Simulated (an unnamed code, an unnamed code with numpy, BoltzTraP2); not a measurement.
## K2Te: Seebeck coefficient, 900 K against p-type doping, fitted and tested on a withheld row

The database entry behind the starting cell differs from later determinations by our own check (0.1 to 0.3 % short, probably kX units), so it need not match the best structure at ambient conditions.

System: K2Te, 2 K and 1 Te in the cell, space group Fm-3m. Cell as run: a = 5.605, b = 5.605, c = 5.605 Å, angles 60.0, 60.0, 60.0°, 3 atoms. From the study “Carriers in K2Te”.

Method: DFT LDA, scalar-relativistic, plane waves, PAW (unnamed code). Settings shared by all rows: cutoff 420 eV. Semilocal functionals usually give gaps that are too small, and light masses that are too light along with them. Spin–orbit coupling is left out, which can shift and split bands of the heavier elements.

Boltzmann transport in rigid bands with a constant relaxation time, without phonon drag. Mean of the diagonal.

The table, with one value held back:

| p-type doping (cm⁻³) | Seebeck coefficient, 900 K (μV/K) |
| --- | --- |
| 1.000e17 | 1166.3 |
| 1.000e18 | 971.7 |
| 3.000e18 | 877.0 |
| 1.000e19 | 773.3 |
| 3.000e19 | 678.6 |
| 1.000e20 | ? |
| 3.000e20 | 479.7 |
| 1.000e21 | 374.9 |

**Question.** Choose a law, fit it, and give the withheld Seebeck coefficient, 900 K (p-type doping = 1.000e20 cm⁻³).

**Law.** For a non-degenerate semiconductor the Seebeck coefficient moves by (k/e) ln 10 = 198 μV/K for each decade of carriers, a straight line in log10 n. Only rows with |S| over 200 μV/K (a picked bound, near the onset of degeneracy) and past any maximum of |S| are used. In symbols, S = c0 + c1 log10 n, with Seebeck coefficient, 900 K in μV/K.

**Fit.** Least squares on 7 rows: the means are 19.0616 for log10 n and 760.214 for the value; the sums about the means are Sxx = 11.656 and Sxy = -2308.61. So c1 = Sxy/Sxx = -198.061 and c0 = 760.214 − c1 × 19.0616 = 4535.58.

| p-type doping (cm⁻³) | log10 n | computed | fit | computed − fit |
| --- | --- | --- | --- | --- |
| 1.000e17 | 17 | 1166.3 | 1168.54 | -2.24 |
| 1.000e18 | 18 | 971.7 | 970.48 | 1.22 |
| 3.000e18 | 18.477 | 877.0 | 876.01 | 0.99 |
| 1.000e19 | 19 | 773.3 | 772.42 | 0.88 |
| 3.000e19 | 19.477 | 678.6 | 677.95 | 0.65 |
| 3.000e20 | 20.477 | 479.7 | 479.88 | -0.18 |
| 1.000e21 | 21 | 374.9 | 376.30 | -1.40 |

The slope is -198 μV/K a decade, 100 % of the non-degenerate 198.

**Prediction.** At p-type doping = 1.000e20 cm⁻³, log10 n = 20, so the law predicts 574.36 μV/K. The computed value is 574.7 μV/K, 0.34 above the prediction (0.1 % of it). The row lies between fitted rows, so this is an interpolation. The miss is smaller than the rms residual of the fit, 1.24.

Wall times in the study that this comes from, which may hold more runs than are used here (unnamed code, LDA, K2Te, 3 atoms, cutoff 420 eV), all on 2 threads of Intel Xeon 6975P-C (Granite Rapids), shared host:

| run | k-mesh | dense mesh | runs | wall time |
| --- | --- | --- | --- | --- |
| SCF | 4×4×4 | – | 1 | 1.4 s |
| cell relaxation | 6×6×6 | – | 3 | 1.5 to 3.8 s each |
| SCF | 6×6×6 | – | 1 | 6.7 s |
| SCF, dense-mesh levels and bands, from a saved state | 6×6×6 | 12×12×12 | 1 | 3.4 s |
| SCF and states at listed k-points, from a saved state | 6×6×6 | – | 3 | 1.1 to 4.4 s each |

[Hosts, paths, dates, database ids (printed as entryN), source tags and the programs' standing remarks are cut or masked in the printed files.]
